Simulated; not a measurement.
# SiO2(100) slab with Cu (78 atoms): taking the cell apart, part 3 of 3

Aim: the interaction energy between the two parts of SiO2(100) slab with Cu (78 atoms) and its distance dependence.

Kohn-Sham DFT, PBE+D4, PAW (set soft_2), plane waves.

The cell: 24 Si, 48 O and 6 Cu. The main run has no spin polarisation. 24 of the 78 atoms are held fixed where they were built.

So far. Step 3 (Relaxation): The relaxation converged after 35 steps, 25.8 eV below its start, with a largest force component of 0.042 eV/Å on the free atoms. Step 6 (The upper part alone): The whole (-82279.517 eV) less the lower (-42533.290 eV) and the upper part (-39738.840 eV) leaves -7.387 eV.

**7. Upper part moved by +0.3 Å**

Moving the upper part rigidly maps the well in which it sits.

input.yaml reads:

```yaml
crystal:
  lattice:
    - [15.48, 0.0, 0.0]
    - [0.0, 8.36, 0.0]
    - [0.0, 0.0, 23.033]
  atoms:
    - { symbol: Si, position: [0.08538, 0.00185, 0.30347] }
    - { symbol: Si, position: [0.2513, 0.49951, 0.39484] }
    - { symbol: Si, position: [0.24961, 0.00248, 0.30294] }
    - { symbol: Si, position: [0.08376, 0.49804, 0.39488] }
    - { symbol: O, position: [0.9999, 0.89826, 0.25964] }
    - { symbol: O, position: [0.00174, 0.10877, 0.34642] }
    [... 66 atom lines left out ...]
    - { symbol: Cu, position: [0.31221, 0.48286, 0.75419] }
    - { symbol: Cu, position: [0.91676, 0.60745, 0.70012] }
    - { symbol: Cu, position: [0.58733, 0.34335, 0.68005] }
    - { symbol: Cu, position: [0.44192, 0.42329, 0.69808] }
    - { symbol: Cu, position: [0.1816, 0.5493, 0.70791] }
    - { symbol: Cu, position: [0.04341, 0.5952, 0.75331] }
kpoints:
  mp_grid: { grid: [1, 2, 1] }
hamiltonian:
  xc: pbe
  dispersion: d4
scf:
  occupations: { method: fermi_dirac, width: 0.05 }
output:
  forces: true
  eigenvalues: true
```

The run is started by

```console
dft run input.yaml --threads 8 --pin off --max-ram 15872MiB --backend cpu --events-out ev --progress --plain --runs-dir out
```

Numbers of over 12 decimals in the logs are rounded to 6 here.

The log of the run:

```text
[...]
Crystal: 78 atoms, lattice volume = 2980.765 Å³
Basis set: ecut = 420 eV, 58201 PW (Γ), exchange–correlation on 216×120×320 points (8 copies of the dense FFT grid, shifted against one another)
Bands: 327, of which v1, the nominal top of the filled ones, is band 249 counted from 1 (248 counted from 0)
Symmetry: 1 space group operations
[...]
k-points: 2
[...]
SCF iter   1: F=—  HF=-82279.142135 eV  |F-HF|=—  |Δ(HF+E_count)|=         —  Δρ=3.34e-3  dr2=4.67e-1  ethr=1.77e-3  ⟨swp⟩=8.0  Hψ=3301  notcnv=0  defer=90
[...]
SCF iter  13: F=-82279.050513 eV  HF=-82279.050513 eV  |F-HF|=4.86e-8  |Δ(HF+E_count)|=   7.65e-8  Δρ=1.97e-6  dr2=9.52e-8  ethr=2.01e-11  ⟨swp⟩=15.5  Hψ=2372  notcnv=0
SCF 1 converged in 13 iterations: F = -82279.050513 eV  dr2 = 9.52e-8
[...]
SCF converged after 13 iterations
Free energy (F): -82279.050513 eV
[...]
Internal energy: -82279.049672 eV  (E = F + TS)
E sigma→0 (E₀):  -82279.050092 eV
Entropy (-TS):   -0.000842 eV (-0.011 meV/atom)
Fermi energy:    -1.070095 eV
[...]
--- Forces (eV/Å), atoms counted from 1 ---
  atom   1  Si    -0.78439989     0.04746173     0.22332351
  atom   2  Si    -0.02464375     0.00705367     0.01502807
  atom   3  Si    -0.00292548    -0.01984713     0.61224082
  atom   4  Si    -0.01119578     0.00178871     0.02460840
  atom   5  O      0.05758968     2.53443417     3.48466535
  atom   6  O     -0.07721193    -3.03270565    -3.34824401
  atom   7  O      0.00265480    -0.00013543    -0.01441814
  atom   8  O     -0.14022440    -0.73089216    -0.14430353
  atom   9  O      0.12742499     0.80875770     0.12964106
  atom  10  O      0.00703665     0.00430348    -0.01442664
  atom  11  O      0.31034750     3.19001583    -3.80256863
  atom  12  O      0.24575323    -3.24301593     3.44639812
  atom  13  Si    -0.00774166    -0.00086058     0.00864889
  atom  14  Si    -0.31397609     0.09850265     0.30862166
[...]
atom  77  Cu    -0.11253613    -0.00927485    -0.19099240
  atom  78  Cu     0.07464421    -0.02804422    -0.10114456
  max |Σ_I F_I| component: 1.75e-4 eV/Å
--- Band table (eV) ---
[...]
```

Wall time 33 s (8 threads of Arm Neoverse V2, shared host); peak memory 8.8 GiB.

Upper part moved by +0.3 Å: the energy stands 0.466 eV above that of the reference.

**8. Upper part moved by -0.3 Å**

Another point of the curve.

Input and log are left out; they have the form of those shown for this kind of step.

Run time: 38 s. Hardware: 8 threads of Arm Neoverse V2, shared host; peak memory 8.8 GiB; 4.9 min of CPU time.

Upper part moved by -0.3 Å: the energy stands 0.853 eV above that of the reference.

**9. Upper part moved by +0.8 Å**

Another point of the curve.

Edit input.yaml of step 7 so:

```diff
@@ -13,8 +13,8 @@
     [... 66 atom lines left out ...]
-    - { symbol: Cu, position: [0.31221, 0.48286, 0.75419] }
-    - { symbol: Cu, position: [0.91676, 0.60745, 0.70012] }
-    - { symbol: Cu, position: [0.58733, 0.34335, 0.68005] }
-    - { symbol: Cu, position: [0.44192, 0.42329, 0.69808] }
-    - { symbol: Cu, position: [0.1816, 0.5493, 0.70791] }
-    - { symbol: Cu, position: [0.04341, 0.5952, 0.75331] }
+    - { symbol: Cu, position: [0.31221, 0.48286, 0.7759] }
+    - { symbol: Cu, position: [0.91676, 0.60745, 0.72183] }
+    - { symbol: Cu, position: [0.58733, 0.34335, 0.70176] }
+    - { symbol: Cu, position: [0.44192, 0.42329, 0.71979] }
+    - { symbol: Cu, position: [0.1816, 0.5493, 0.72962] }
+    - { symbol: Cu, position: [0.04341, 0.5952, 0.77502] }
 kpoints:
```

The log of the run:

```text
[...]
Crystal: 78 atoms, lattice volume = 2980.765 Å³
Basis set: ecut = 420 eV, 58201 PW (Γ), exchange–correlation on 216×120×320 points (8 copies of the dense FFT grid, shifted against one another)
Bands: 327, of which v1, the nominal top of the filled ones, is band 249 counted from 1 (248 counted from 0)
Symmetry: 1 space group operations
[...]
k-points: 2
[...]
SCF iter   1: F=—  HF=-82277.449132 eV  |F-HF|=—  |Δ(HF+E_count)|=         —  Δρ=3.89e-3  dr2=7.32e-1  ethr=1.77e-3  ⟨swp⟩=8.0  Hψ=3223  notcnv=0  defer=108
[...]
SCF iter   6: F=—  HF=-82277.328502 eV  |F-HF|=—  |Δ(HF+E_count)|=   1.03e-3  Δρ=2.14e-4  dr2=1.18e-3  ethr=2.80e-6  ⟨swp⟩=2.0  Hψ=601  notcnv=0  defer=60
[...]
SCF iter  13: F=—  HF=-82277.328795 eV  |F-HF|=—  |Δ(HF+E_count)|=   3.27e-7  Δρ=2.50e-6  dr2=1.41e-7  ethr=7.90e-11  ⟨swp⟩=2.0  Hψ=988  notcnv=0  defer=60
SCF iter  14: F=-82277.328795 eV  HF=-82277.328795 eV  |F-HF|=1.09e-8  |Δ(HF+E_count)|=   1.79e-8  Δρ=8.67e-7  dr2=1.67e-8  ethr=2.01e-11  ⟨swp⟩=16.5  Hψ=2385  notcnv=0
SCF 1 converged in 14 iterations: F = -82277.328795 eV  dr2 = 1.67e-8
[...]
SCF converged after 14 iterations
Free energy (F): -82277.328795 eV
[...]
Internal energy: -82277.327600 eV  (E = F + TS)
E sigma→0 (E₀):  -82277.328197 eV
Entropy (-TS):   -0.001195 eV (-0.015 meV/atom)
Fermi energy:    -1.238546 eV
[...]
Σ components = -82277.328795   (vs F -82277.328795, Δ=0.00e0)
--- Forces (eV/Å), atoms counted from 1 ---
  atom   1  Si    -0.79338789     0.04828065     0.24803820
  atom   2  Si    -0.06336461     0.01461118     0.03246397
  atom   3  Si    -0.01270669    -0.02045996     0.63257281
  atom   4  Si    -0.03066427    -0.00209562     0.06591659
[...]
atom  78  Cu     0.12314798    -0.05074814    -0.19024680
  max |Σ_I F_I| component: 8.73e-5 eV/Å
--- Band table (eV) ---
[...]
```

Wall time 34 s (8 threads); peak memory 8.8 GiB; 4.4 min of CPU time.

Upper part moved by +0.8 Å: the energy stands 2.19 eV above that of the reference.

**10. Upper part moved by +1.6 Å**

Another point of the curve.

Input and log are left out; they have the form of those shown for this kind of step.

Run time: 54 s. Hardware: 8 threads of Arm Neoverse V2, shared host; peak memory 8.8 GiB; 6.8 min of CPU time.

Upper part moved by +1.6 Å: the energy stands 4.73 eV above that of the reference.

**11. Upper part moved by +3 Å**

Another point of the curve.

Input and log are left out; they have the form of those shown for this kind of step.

It took 57 s on 8 threads of Arm Neoverse V2, shared host; peak memory 8.8 GiB; 7.2 min of CPU time.

Upper part moved by +3 Å: the energy stands 6.44 eV above that of the reference.

**12. Whole cell, revPBE+D3(BJ)**

The three cells are solved again with another functional, at the same geometry, to see how much of the binding hangs on it.

This step: Kohn-Sham DFT, revPBE+D3(BJ), PAW (set soft_2), plane waves.

input.yaml, the sections that differ from step 9:

```yaml
crystal:
  lattice:
    - [15.48, 0.0, 0.0]
    - [0.0, 8.36, 0.0]
    - [0.0, 0.0, 23.033]
  atoms:
    [... the 78 atom lines of step 4 ...]
hamiltonian:
  xc: revpbe
  dispersion: d3bj
output:
  forces: true
# kpoints, scf: as in step 9
```

The log of the run:

```text
[...]
Crystal: 78 atoms, lattice volume = 2980.765 Å³
Basis set: ecut = 420 eV, 58201 PW (Γ), exchange–correlation on 216×120×320 points (8 copies of the dense FFT grid, shifted against one another)
Bands: 327, of which v1, the nominal top of the filled ones, is band 249 counted from 1 (248 counted from 0)
Symmetry: 1 space group operations
[...]
k-points: 2
[...]
SCF iter   1: F=—  HF=-82426.214754 eV  |F-HF|=—  |Δ(HF+E_count)|=         —  Δρ=4.28e-3  dr2=6.22e-1  ethr=1.77e-3  ⟨swp⟩=7.5  Hψ=3321  notcnv=0  defer=49
[...]
SCF iter  13: F=-82426.112681 eV  HF=-82426.112681 eV  |F-HF|=1.34e-8  |Δ(HF+E_count)|=   1.57e-7  Δρ=1.85e-6  dr2=7.28e-8  ethr=2.01e-11  ⟨swp⟩=4.0  Hψ=1894  notcnv=0
SCF 1 converged in 13 iterations: F = -82426.112681 eV  dr2 = 7.28e-8
[...]
SCF converged after 13 iterations
Free energy (F): -82426.112681 eV
[...]
Internal energy: -82426.111168 eV  (E = F + TS)
E sigma→0 (E₀):  -82426.111924 eV
Entropy (-TS):   -0.001514 eV (-0.019 meV/atom)
Fermi energy:    -0.867437 eV
[...]
--- Forces (eV/Å), atoms counted from 1 ---
  atom   1  Si    -0.78705199     0.04453239     0.24603330
  atom   2  Si    -0.00260573     0.00033889     0.00770408
  atom   3  Si     0.00142322    -0.01582276     0.64531641
  atom   4  Si    -0.00671654     0.00188537     0.01112137
  atom   5  O      0.06293391     2.42960840     3.35996793
  atom   6  O     -0.08041734    -2.95329851    -3.27155234
  atom   7  O      0.00218951    -0.12549992     0.12053693
  atom   8  O     -0.14404895    -0.60855692    -0.26404536
  atom   9  O      0.12367864     0.69166201     0.01515317
  atom  10  O     -0.00474795     0.13255267     0.11297935
  atom  11  O      0.31821493     3.11089149    -3.73014158
  atom  12  O      0.24678206    -3.13557117     3.32594544
  atom  13  Si    -0.00612327    -0.00107312    -0.01775621
  atom  14  Si    -0.00595897    -0.00735603     0.00188960
[...]
atom  77  Cu     0.00755677     0.01573446     0.01551181
  atom  78  Cu     0.01998784     0.01161807     0.10012344
  max |Σ_I F_I| component: 1.60e-5 eV/Å
```

Run time: 32 s. Hardware: 8 threads; peak memory 8.6 GiB; 4 min of CPU time.

**13. Lower part, revPBE+D3(BJ)**

A part alone at that level.

Edit input.yaml of step 12 so:

```diff
@@ -6,3 +6,3 @@
   atoms:
-    [... the 78 atom lines of step 4 ...]
+    [... the 72 atom lines of step 5 ...]
 kpoints:
```

The log of the run:

```text
[...]
Crystal: 72 atoms, lattice volume = 2980.765 Å³
Basis set: ecut = 420 eV, 58201 PW (Γ), exchange–correlation on 216×120×320 points (8 copies of the dense FFT grid, shifted against one another)
Bands: 264, of which v1, the nominal top of the filled ones, is band 192 counted from 1 (191 counted from 0)
Symmetry: 1 space group operations
[...]
k-points: 2
[...]
SCF iter   1: F=—  HF=-42656.321268 eV  |F-HF|=—  |Δ(HF+E_count)|=         —  Δρ=4.98e-3  dr2=1.51e0  ethr=1.77e-3  ⟨swp⟩=7.5  Hψ=2598  notcnv=0  defer=104
[...]
SCF iter   6: F=—  HF=-42656.180165 eV  |F-HF|=—  |Δ(HF+E_count)|=   1.76e-3  Δρ=4.51e-4  dr2=5.28e-3  ethr=9.88e-6  ⟨swp⟩=2.0  Hψ=593  notcnv=0  defer=48
[...]
SCF iter  16: F=—  HF=-42656.181564 eV  |F-HF|=—  |Δ(HF+E_count)|=   2.22e-6  Δρ=2.58e-6  dr2=1.96e-7  ethr=1.09e-10  ⟨swp⟩=2.0  Hψ=738  notcnv=0  defer=48
SCF iter  17: F=-42656.181566 eV  HF=-42656.181565 eV  |F-HF|=1.77e-6  |Δ(HF+E_count)|=   8.62e-7  Δρ=1.48e-6  dr2=5.59e-8  ethr=2.60e-11  ⟨swp⟩=4.0  Hψ=1490  notcnv=0
SCF 1 converged in 17 iterations: F = -42656.181566 eV  dr2 = 5.59e-8
[...]
SCF converged after 17 iterations
Free energy (F): -42656.181566 eV
[...]
Internal energy: -42656.133834 eV  (E = F + TS)
E sigma→0 (E₀):  -42656.157700 eV
Entropy (-TS):   -0.047732 eV (-0.663 meV/atom)
Fermi energy:    -3.567147 eV
[...]
Σ components = -42656.181566   (vs F -42656.181566, Δ=0.00e0)
--- Forces (eV/Å), atoms counted from 1 ---
  atom   1  Si    -0.82529838     0.04628812     0.23714888
  atom   2  Si    -0.23547181     0.03956551    -0.03802892
  atom   3  Si    -0.06355935    -0.02060861     0.61208349
  atom   4  Si    -0.09811994    -0.01536874     0.09178924
[...]
atom  72  O     -0.06385401     0.14924541    -0.18098165
  max |Σ_I F_I| component: 5.63e-5 eV/Å
```

Wall time 26 s (8 threads); peak memory 7.2 GiB; 3.2 min of CPU time.

**14. Upper part, revPBE+D3(BJ)**

A part alone at that level.

input.yaml reads:

```yaml
crystal:
  lattice:
    - [15.48, 0.0, 0.0]
    - [0.0, 8.36, 0.0]
    - [0.0, 0.0, 23.033]
  atoms:
    - { symbol: Cu, position: [0.31221, 0.48286, 0.74117], spin: 1.0 }
    - { symbol: Cu, position: [0.91676, 0.60745, 0.6871], spin: 1.0 }
    - { symbol: Cu, position: [0.58733, 0.34335, 0.66703], spin: 1.0 }
    - { symbol: Cu, position: [0.44192, 0.42329, 0.68506], spin: 1.0 }
    - { symbol: Cu, position: [0.1816, 0.5493, 0.69489], spin: 1.0 }
    - { symbol: Cu, position: [0.04341, 0.5952, 0.74029], spin: 1.0 }
magnetization:
  spin_polarized: true
kpoints:
  mp_grid: { grid: [1, 2, 1] }
hamiltonian:
  xc: revpbe
  dispersion: d3bj
scf:
  occupations: { method: fermi_dirac, width: 0.05 }
  lower_state_search: "off"
output:
  forces: true
```

The log of the run:

```text
[...]
Crystal: 6 atoms, lattice volume = 2980.765 Å³
Basis set: ecut = 420 eV, 58201 PW (Γ), exchange–correlation on 216×120×320 points (8 copies of the dense FFT grid, shifted against one another)
Bands: 72, of which v1, the nominal top of the filled ones, is band 57 counted from 1 (56 counted from 0)
Symmetry: 1 space group operations
[...]
k-points: 2
[...]
Starting moments: Σ|m| = 6 μB on 6 of 6 sites
[...]
SCF iter   1: F=—  HF=-39762.716849 eV  |F-HF|=—  |Δ(HF+E_count)|=         —  Δρ=2.49e-2 (↑2.49e-2 ↓9.22e-3)  dr2=8.78e0  dr2_m=6.82e0  M=1.270 μB ∫|m|=1.873 μB  β_m=0.30  ethr=3.10e-3  ⟨swp⟩=15.8  Hψ=1788  notcnv=0  defer=4
[...]
SCF iter   3: F=—  HF=-39762.449503 eV  |F-HF|=—  |Δ(HF+E_count)|=   4.12e-1  Δρ=1.16e-2 (↑1.16e-2 ↓1.05e-2)  dr2=4.32e-1  dr2_m=3.29e0  M=0.014 μB ∫|m|=0.766 μB  β_m=0.30  ethr=2.73e-3  ⟨swp⟩=3.0  Hψ=505  notcnv=0  defer=30
[...]
SCF iter   7: F=—  HF=-39762.756190 eV  |F-HF|=—  |Δ(HF+E_count)|=   4.11e-2  Δρ=3.53e-3 (↑3.09e-3 ↓3.53e-3)  dr2=7.89e-3  dr2_m=2.99e-1  M=0.002 μB ∫|m|=0.323 μB  β_m=0.30  ethr=1.35e-5  ⟨swp⟩=2.0  Hψ=427  notcnv=0  defer=26
[...]
SCF iter   9: F=—  HF=-39762.900413 eV  |F-HF|=—  |Δ(HF+E_count)|=   1.26e-1  Δρ=2.84e-3 (↑2.18e-3 ↓2.84e-3)  dr2=5.67e-1  dr2_m=4.01e-3  M=-0.000 μB ∫|m|=0.072 μB  β_m=0.42  ethr=1.94e-6  ⟨swp⟩=3.5  Hψ=743  notcnv=0  defer=28  recentre
[...]
SCF iter  23: F=-39762.797027 eV  HF=-39762.797027 eV  |F-HF|=3.97e-9  |Δ(HF+E_count)|=   2.35e-9  Δρ=1.46e-7 (↑1.46e-7 ↓1.33e-7)  dr2=9.12e-10  dr2_m=2.14e-10  M=-0.000 μB ∫|m|=0.000 μB  β_m=0.50  ethr=3.09e-12  ⟨swp⟩=1.0  Hψ=694  notcnv=0
SCF iter  24: F=-39762.797027 eV  HF=-39762.797027 eV  |F-HF|=1.21e-9  |Δ(HF+E_count)|=   3.21e-9  Δρ=1.17e-7 (↑1.17e-7 ↓6.91e-8)  dr2=5.29e-10  dr2_m=1.00e-10  M=-0.000 μB ∫|m|=0.000 μB  ethr=1.00e-12  ⟨swp⟩=1.0  Hψ=705  notcnv=0
[...]
SCF 1 converged in 24 iterations: F = -39762.797027 eV  dr2 = 5.29e-10
[...]
SCF converged after 24 iterations
Magnetization: -0.0000 μB (57.0000 up, 57.0000 down)
Absolute magnetization: 0.0000 μB (∫|ρ↑−ρ↓|, with the PAW one-centre terms)
[...]
Per-site moments (μB) at R_I (Å): [(6.972525611455636e-7, 0.970265), (4.658200488481178e-7, 0.954574), (4.0665685304851575e-7, 0.983607), (2.49953090695501e-6, 0.983607), (1.031964354677217e-7, 0.970265), (1.6012988315019436e-6, 0.954574)]
Free energy (F): -39762.797027 eV
[...]
Internal energy: -39762.795835 eV  (E = F + TS)
E sigma→0 (E₀):  -39762.796431 eV
Entropy (-TS):   -0.001192 eV (-0.199 meV/atom)
Fermi energy:    -3.812168 eV
[...]
Σ components = -39762.797027   (vs F -39762.797027, Δ=0.00e0)
--- Forces (eV/Å), atoms counted from 1 ---
  atom   1  Cu     0.01554225    -0.00261249    -0.22786448
  atom   2  Cu     0.30634331    -0.03128215     0.13094416
  atom   3  Cu    -0.52166455     0.17169088     0.19835059
  atom   4  Cu     0.04945705    -0.01092163    -0.06130310
  atom   5  Cu     0.00024183    -0.05590325     0.20707564
  atom   6  Cu     0.15008282    -0.07097282    -0.24720800
  max |Σ_I F_I| component: 5.19e-6 eV/Å
```

Elapsed: 19 s, on 8 threads; peak memory 4 GiB; 2.4 min of CPU time.

At this level the whole less its parts is -7.134 eV.

**15. Interaction energy**

Whole cell less its two parts, each frozen at the geometry of the whole and solved in the same cell with the same functional, so that energy zeros cancel. The upper part is 'Cu adsorbates' and the lower part 'slab'. The nearest atoms of the two parts stand 1.90 Å apart. The face is 129.4 Å².

```csv
functional,interaction energy (eV),"of it, the added dispersion term (eV)",per area (meV/Å²),per area (J/m²),per atom of the upper part (meV)
PBE+D4,-7.387,-0.937,-57.1,-0.91,-1231.2
revPBE+D3(BJ),-7.134,-1.557,-55.1,-0.88,-1189.0
```

**16. Energy against separation**

The upper part is moved rigidly along the normal from its place in the reference.

```csv
shift (Å),energy change (eV),per area (meV/Å²),share of the binding lost (%)
-0.3,0.853,6.59,-
+0.0,0.000,0.00,-
+0.3,0.466,3.60,6
+0.8,2.188,16.91,30
+1.6,4.734,36.58,64
+3.0,6.443,49.79,87
```

**17. Levels of whole and parts**

```csv
cell,gap (eV),"vacuum level at the upper face, over the highest filled level, or over E_F where no gap is given (eV)",moment (μB)
whole,0.618,5.17,no spin
lower part,-,-,no spin
upper part,0.751,4.83,0.0
```

A dash marks a cell without a clear gap, or without a flat potential in the vacuum.

**18. Findings**

The parts bind with 57.1 meV/Å² (7.39 eV for the cell) at the level PBE+D4. The layer holds 1 separate molecule or atom, so the energy is -7.39 eV each on average. The added dispersion term contributes -0.937 eV, the functional itself -6.450 eV. At this one geometry the functionals range from -57.1 (PBE+D4) to -55.1 meV/Å² (revPBE+D3(BJ)). The curvature over ±0.3 Å is 1.8×10²⁰ N/m³, and the energy rises faster on the near side. At +3.0 Å, 87 % of the binding is lost; the shift also narrows the vacuum to the periodic image.

**Limits.** The parts are frozen, so the energy of their deformation isn't counted. No correction is made for dipoles across the vacuum, and the parts also feel their periodic images through it. 24 atoms were held in place, and force statistics include the forces on them.

The DFT runs together took 21 min of wall time.

[Logs are printed without paths, hosts, clocks, repeated set-up lines and the standing remarks that a program may print on its own settings, such as how far it seeks lower states.]

[Hosts, paths, dates, database ids (printed as entryN), source tags and the programs' standing remarks are cut or masked in the printed files.]
